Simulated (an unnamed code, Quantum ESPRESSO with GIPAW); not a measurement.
# CaSeO3: NMR parameters from first principles

Wanted: NMR shieldings and quadrupolar couplings for each site of CaSeO3.

Main program and level: Quantum ESPRESSO with GIPAW 8.0dev (patched build); DFT, PBEsol, plane-wave PAW (pslibrary 1.0.0 recipes), scalar-relativistic, GIPAW; a patched development version of the program.

This is a report of a sequence of runs, with most program output left out.

### Step 1. The structure

Symmetry: Pnma, No. 62, orthorhombic system. Conventional cell: a = 6.429 Å, b = 8.342 Å, c = 5.388 Å, α = 90.00°, β = 90.00°, γ = 90.00°. Nearest to Se lie 3 O at 1.73 Å. Ca has 6 O at 2.34 to 2.41 Å nearest. Nearest to O lie 1 Se at 1.73 Å and 2 Ca at 2.41 Å. Nearest to O lie 1 Se at 1.73 Å and 2 Ca at 2.34 to 2.41 Å. Farther neighbours and most contacts between anions are not listed.

The cell is a computed entry of the Materials Project; it need not be the form that is stable at ambient conditions.

This structure had its atoms relaxed beforehand (DFT, PBEsol, plane-wave PAW (pslibrary 1.0.0 recipes), Quantum ESPRESSO with GIPAW), starting from the database entry, since shieldings follow bond lengths closely.

### Step 2. The SCF step

GIPAW is a response on top of the ground state, so the wavefunctions come first. Their errors pass straight into the induced current, hence the tight threshold. No empty states are asked for: the response is solved without them. The mesh has a spacing of 0.38 Å⁻¹ at most. The PAW files were made with ld1.x from the pslibrary 1.0.0 recipes, with GIPAW reconstruction switched on.

File run_scf.py:

```python
from ase import Atoms
from ase.calculators.espresso import Espresso, EspressoProfile

atoms = Atoms(
    ['Se', 'Se', 'Se', 'Se', 'Ca', 'Ca', 'Ca', 'Ca', 'O', 'O', 'O', 'O', 'O', 'O', 'O', 'O', 'O', 'O', 'O', 'O'],
    cell=[
        [6.42879274, 0.00000000, 0.00000000],
        [0.00000000, 8.34205588, 0.00000000],
        [0.00000000, 0.00000000, 5.38834087],
    ],
    scaled_positions=[
        [0.97249726, 0.25000000, 0.98413019],
        [0.47249726, 0.25000000, 0.51586981],
        [0.52750274, 0.75000000, 0.48413019],
        [0.02750274, 0.75000000, 0.01586981],
        [0.00000000, 0.50000000, 0.50000000],
        [-0.00000000, -0.00000000, 0.50000000],
        [0.50000000, 0.50000000, -0.00000000],
        [0.50000000, -0.00000000, 0.00000000],
        [0.58113441, 0.75000000, 0.79827132],
        [0.82699007, 0.40884083, 0.86990497],
        [0.82699007, 0.09115917, 0.86990497],
        [0.32699007, 0.40884083, 0.63009503],
        [0.32699007, 0.09115917, 0.63009503],
        [0.08113441, 0.75000000, 0.70172868],
        [0.91886559, 0.25000000, 0.29827132],
        [0.67300993, 0.90884083, 0.36990497],
        [0.67300993, 0.59115917, 0.36990497],
        [0.17300993, 0.90884083, 0.13009503],
        [0.17300993, 0.59115917, 0.13009503],
        [0.41886559, 0.25000000, 0.20172868],
    ],
    pbc=True,
)
atoms.calc = Espresso(
    profile=EspressoProfile(command='mpirun -np 4 pw.x -nk 4', pseudo_dir='./'),
    pseudopotentials={
        'Se': 'Se.pbesol-dn-kjpaw_psl.1.0.0-gipaw.UPF',
        'Ca': 'Ca.pbesol-spn-kjpaw_psl.1.0.0-gipaw.UPF',
        'O': 'O.pbesol-n-kjpaw_psl.1.0.0-gipaw.UPF',
    },
    input_data={
        'control': {'calculation': 'scf', 'prefix': 'x', 'outdir': './tmp/'},
        'system': {'ecutwfc': 65, 'ecutrho': 390, 'nbnd': 88},
        'electrons': {'conv_thr': 1.0e-10, 'mixing_beta': 0.7, 'electron_maxstep': 100},
    },
    kpts=(3, 2, 4),
    koffset=(1, 1, 1),
)
print('energy', atoms.get_potential_energy(), 'eV')
```

ASE writes espresso.pwi from it and starts pw.x, whose log goes to espresso.pwo.

Launch:

```sh
$ python run_scf.py
```

Hardware: 4 MPI ranks of Arm Neoverse V1, shared host.

It converged in 30 cycles to an estimated accuracy of 5e-11 Ry, on 4 irreducible k-points.

### Step 3. GIPAW: job nmr

A uniform field breaks periodicity, so gipaw.x applies it as a wave of small q and takes the limit. It solves for the first-order states, builds the induced current and gets the field at each nucleus by Biot–Savart; the PAW spheres add what the smooth waves miss near the nuclei. pawproj makes the reconstruction use the PAW data sets' own projectors.

File nmr.in:

```
&inputgipaw
  job = 'nmr'
  prefix = 'x'
  tmp_dir = './tmp/'
  restart_mode = 'from_scratch'
  verbosity = 'low'
  q_gipaw = 0.01
  spline_ps = .true.
  conv_threshold = 1.0d-11
  use_nmr_macroscopic_shape = .false.
  pawproj(1) = .true.
  pawproj(2) = .true.
  pawproj(3) = .true.
/
```

Launch:

```sh
$ mpirun -np 4 gipaw.x -in nmr.in > nmr.out
```

The f-sum rule is met to 0.017 of 145.4 (0.01 %). Converged shieldings require that this miss be small, but a small miss does not prove them.

From the symmetric part of each tensor, with principal values σ11 ≤ σ22 ≤ σ33: σ_iso is their mean, the span is σ33 − σ11 and the skew 3(σ_iso − σ22)/span. (gipaw.x prints an anisotropy in another convention.)

| site | atom no. | atoms in cell | σ_iso (ppm) | span (ppm) | skew |
| --- | --- | --- | --- | --- | --- |
| Se | 1 | 4 | 237.6 | 116.0 | 0.92 |
| Ca | 5 | 4 | 1058 | 11 | 0.35 |
| O(1) | 9 | 4 | -36.5 | 141.6 | -0.46 |
| O(2) | 10 | 8 | -46.8 | 96.4 | -0.57 |

The macroscopic shape term is switched off. For a spherical sample the valence susceptibility of this run would add about 7 ppm to every site, a rough estimate, since the susceptibility converges slowly and lacks part of the PAW terms. Differences within the crystal don't depend on it, but shieldings of different compounds can't be compared to better than a few ppm without it.

In this run the largest span is that of O(1) (site symmetry m), with principal values -118.3, -14.6 and 23.3 ppm.

### Step 4. Quadrupolar couplings

43Ca and 17O have a quadrupole moment, which couples to the field gradient and broadens the lines. The gradient is a property of the ground-state density and needs no response; it is taken from a second code that counts the whole PAW charge. C_Q = eQV_zz/h, with Q = -0.0408 barn for 43Ca, -0.02558 barn for 17O.

This step: DFT, PBEsol, plane-wave PAW, default files (PAW set soft_2), scalar-relativistic, field gradients (unnamed code), on the same atoms.

File input.yaml:

```yaml
crystal:
  lattice:
    - [6.42879274, 0.0, 0.0]
    - [0.0, 8.34205588, 0.0]
    - [0.0, 0.0, 5.38834087]
  atoms:
    - { symbol: Se, position: [0.9724972562, 0.25, 0.9841301949] }
    - { symbol: Se, position: [0.4724972562, 0.25, 0.5158698051] }
    - { symbol: Se, position: [0.5275027438, 0.75, 0.4841301949] }
    - { symbol: Se, position: [0.0275027438, 0.75, 0.0158698051] }
    - { symbol: Ca, position: [0.0, 0.5, 0.5] }
    - { symbol: Ca, position: [0.0, 0.0, 0.5] }
    - { symbol: Ca, position: [0.5, 0.5, 0.0] }
    - { symbol: Ca, position: [0.5, 0.0, 0.0] }
    - { symbol: O, position: [0.5811344103, 0.75, 0.7982713157] }
    - { symbol: O, position: [0.8269900675, 0.4088408314, 0.8699049732] }
    - { symbol: O, position: [0.8269900675, 0.0911591686, 0.8699049732] }
    - { symbol: O, position: [0.3269900675, 0.4088408314, 0.6300950268] }
    - { symbol: O, position: [0.3269900675, 0.0911591686, 0.6300950268] }
    - { symbol: O, position: [0.0811344103, 0.75, 0.7017286843] }
    - { symbol: O, position: [0.9188655897, 0.25, 0.2982713157] }
    - { symbol: O, position: [0.6730099325, 0.9088408314, 0.3699049732] }
    - { symbol: O, position: [0.6730099325, 0.5911591686, 0.3699049732] }
    - { symbol: O, position: [0.1730099325, 0.9088408314, 0.1300950268] }
    - { symbol: O, position: [0.1730099325, 0.5911591686, 0.1300950268] }
    - { symbol: O, position: [0.4188655897, 0.25, 0.2017286843] }
kpoints:
  mp_grid: { grid: [3, 2, 4] }
scf:
  occupations: { method: fixed }
hamiltonian:
  xc: pbesol
  pseudopotentials: { kind: paw, frozen_core: stored }
output:
  forces: false
  stress: false
  efg: { quadrupole_moments_barn: { Ca: -0.0408, O: -0.02558 } }
```

Launch:

```sh
$ dft run input.yaml --threads 4 --pin off --max-ram 16384MiB --backend cpu --events-out ev --progress --plain --runs-dir out
```

Elapsed: 6.6 s, on 4 threads; peak memory 1 GiB.

Among nuclei of half-integer spin the second-order effect is largest for 17O on O(1) (spin 5/2, C_Q -8.25 MHz): at 9.4 T it moves the centre of gravity of the MAS line by -141 ppm from δ_iso, and by a quarter of that at twice the field, by δ_Q = −(3/40)(C_Q/ν0)²(1 + η²/3)[I(I+1) − 3/4]/[I²(2I−1)²] × 10⁶ ppm with ν0 = 54.3 MHz.

### Step 5. Sites, surroundings and shifts

A shielding is counted from the bare nucleus and a shift from a reference compound, with the opposite sign. A fitted line does better than one reference, as its slope takes up part of the functional's error.

To turn shieldings into shifts, lines fitted to measured solids are used. 43Ca: δ = (1116 − σ) / 1.218, zero at aqueous Ca2+, fitted to 5 measured values, from CaCl2, CaCrO4, Ca(OH)2, CaSO4·2H2O and CaO, with a scatter of 6.0 ppm r.m.s., with σ taken with the shape term of a sphere (7.2 ppm here). Kinds of site that fitted badly were split off after the misses were seen, so the scatter is that of the points kept.

Covalently bonded atoms count as neighbours within 1.18 times the sum of their radii. Otherwise a cation's neighbours lie within 1.2 times its shortest bond (1.3 for large cations, each anion's radius taken off where they differ), and an anion's are the cations that count it.

| site | atom no. | atoms in cell | surroundings | bonds (Å) | δ_iso (ppm) | C_Q (MHz) | η_Q |
| --- | --- | --- | --- | --- | --- | --- | --- |
| Se | 1 | 4 | SeO3 | 1.73 to 1.73 | - | - | - |
| Ca | 5 | 4 | CaO6 | 2.34 to 2.41 | 41 | 1.36 | 0.36 |
| O(1) | 9 | 4 | bound to SeCa2 | 1.73 to 2.41 | - | -8.25 | 0.24 |
| O(2) | 10 | 8 | bound to SeCa2 | 1.73 to 2.41 | - | -8.06 | 0.16 |

The 2 O sites spread over 10.3 ppm in shielding, from O(2) (least shielded) to O(1).

Simulated spectrum: 43Ca fast MAS, 14.1 T (40.5 MHz), central transition to second order, lines broadened by 3 ppm; rigid lattice, with dipolar and J couplings and satellite transitions left out.

δ (ppm), intensity and a bar:
```
     53.3       0.00 
     52.3       0.00 
     51.4       0.00 
     50.4       0.01 
     49.5       0.01 
     48.5       0.01 
     47.5       0.01 
     46.6       0.01 
     45.6       0.02 
     44.7       0.02 #
     43.8       0.04 #
     42.8       0.11 ###
     41.8       0.28 #########
     40.8       0.58 #################
     39.9       0.85 ##########################
     38.9       0.99 ##############################
     38.6       1.00 ##############################
     38.0       0.96 #############################
     37.1       0.79 ########################
     36.1       0.53 ################
     35.1       0.29 #########
     34.2       0.15 ####
     33.2       0.07 ##
     32.2       0.03 #
     31.3       0.02 #
     30.4       0.01 
     29.4       0.01 
     28.4       0.01 
     27.5       0.01 
     26.5       0.01 
     25.5       0.00 
     24.6       0.00 
     23.7       0.00 
     22.7       0.00 
     21.8       0.00
```

Most prominent maxima (ppm: height): 38.6: 1.00.

Simulated spectrum: 17O fast MAS, 9.4 T (54.3 MHz), central transition to second order, lines broadened by 4.7 ppm; the axis counts ppm from the isotropic position of O(1), as −Δσ; rigid lattice, with dipolar and J couplings and satellite transitions left out.

| offset (ppm) | intensity |
| --- | --- |
| 9 | 0.00 |
| -3 | 0.00 |
| -15 | 0.01 |
| -27 | 0.45 |
| -39 | 0.65 |
| -51 | 0.91 |
| -54 | 1.00 |
| -63 | 0.76 |
| -74 | 0.76 |
| -86 | 0.62 |
| -98 | 0.55 |
| -110 | 0.52 |
| -122 | 0.50 |
| -134 | 0.50 |
| -146 | 0.51 |
| -157 | 0.53 |
| -169 | 0.59 |
| -181 | 0.76 |
| -186 | 0.90 |
| -193 | 0.70 |
| -205 | 0.62 |
| -217 | 0.24 |
| -228 | 0.19 |
| -240 | 0.17 |
| -252 | 0.08 |
| -264 | 0.08 |
| -276 | 0.07 |
| -288 | 0.07 |
| -300 | 0.07 |
| -311 | 0.07 |
| -323 | 0.04 |
| -335 | 0.02 |
| -346 | 0.02 |
| -359 | 0.00 |
| -371 | 0.00 |
| -382 | 0.00 |

Most prominent maxima (ppm: height): -54: 1.00, -76: 0.77, -186: 0.90.

### Step 6. Outcome

| Quantity | Value |
| --- | --- |
| 43Ca shift | 41 ppm |
| 43Ca size of C_Q | 1.36 MHz |
| 17O shielding without shape term | -46.8, -36.5 ppm |
| 17O size of C_Q | 8.06, 8.25 MHz |
| 77Se shielding without shape term | 237.6 ppm |

**Reading.** 43Ca has one site (CaO6), with isotropic shift 41 ppm and C_Q 1.36 MHz. No sound run at another cutoff or mesh is at hand, so convergence rests on the f-sum rule and on experience with these files. Semilocal functionals place the empty 3d states of Ca too low, which is known to deshield neighbouring O too much. In PBE checks against another PAW code, field gradients made this way came out (cores as stored) 4 to 9 % larger on O (three silicas and corundum) and 6 % smaller on Al (corundum alone). This build of gipaw.x prints that it is not audited and that its numbers are no references by themselves. It also reports spline_ps as false although the input sets it; why was not traced. The field gradients use PAW files made for PBE.

[Logs are printed without paths, hosts, clocks, repeated set-up lines and the standing remarks that a program may print on its own settings, such as how far it seeks lower states.]

[Hosts, paths, dates, database ids (printed as entryN), source tags and the programs' standing remarks are cut or masked in the printed files.]

[Where no reference line passes its bar on scatter, no shift is given, so a measured shift of this compound may stand uncompared.]
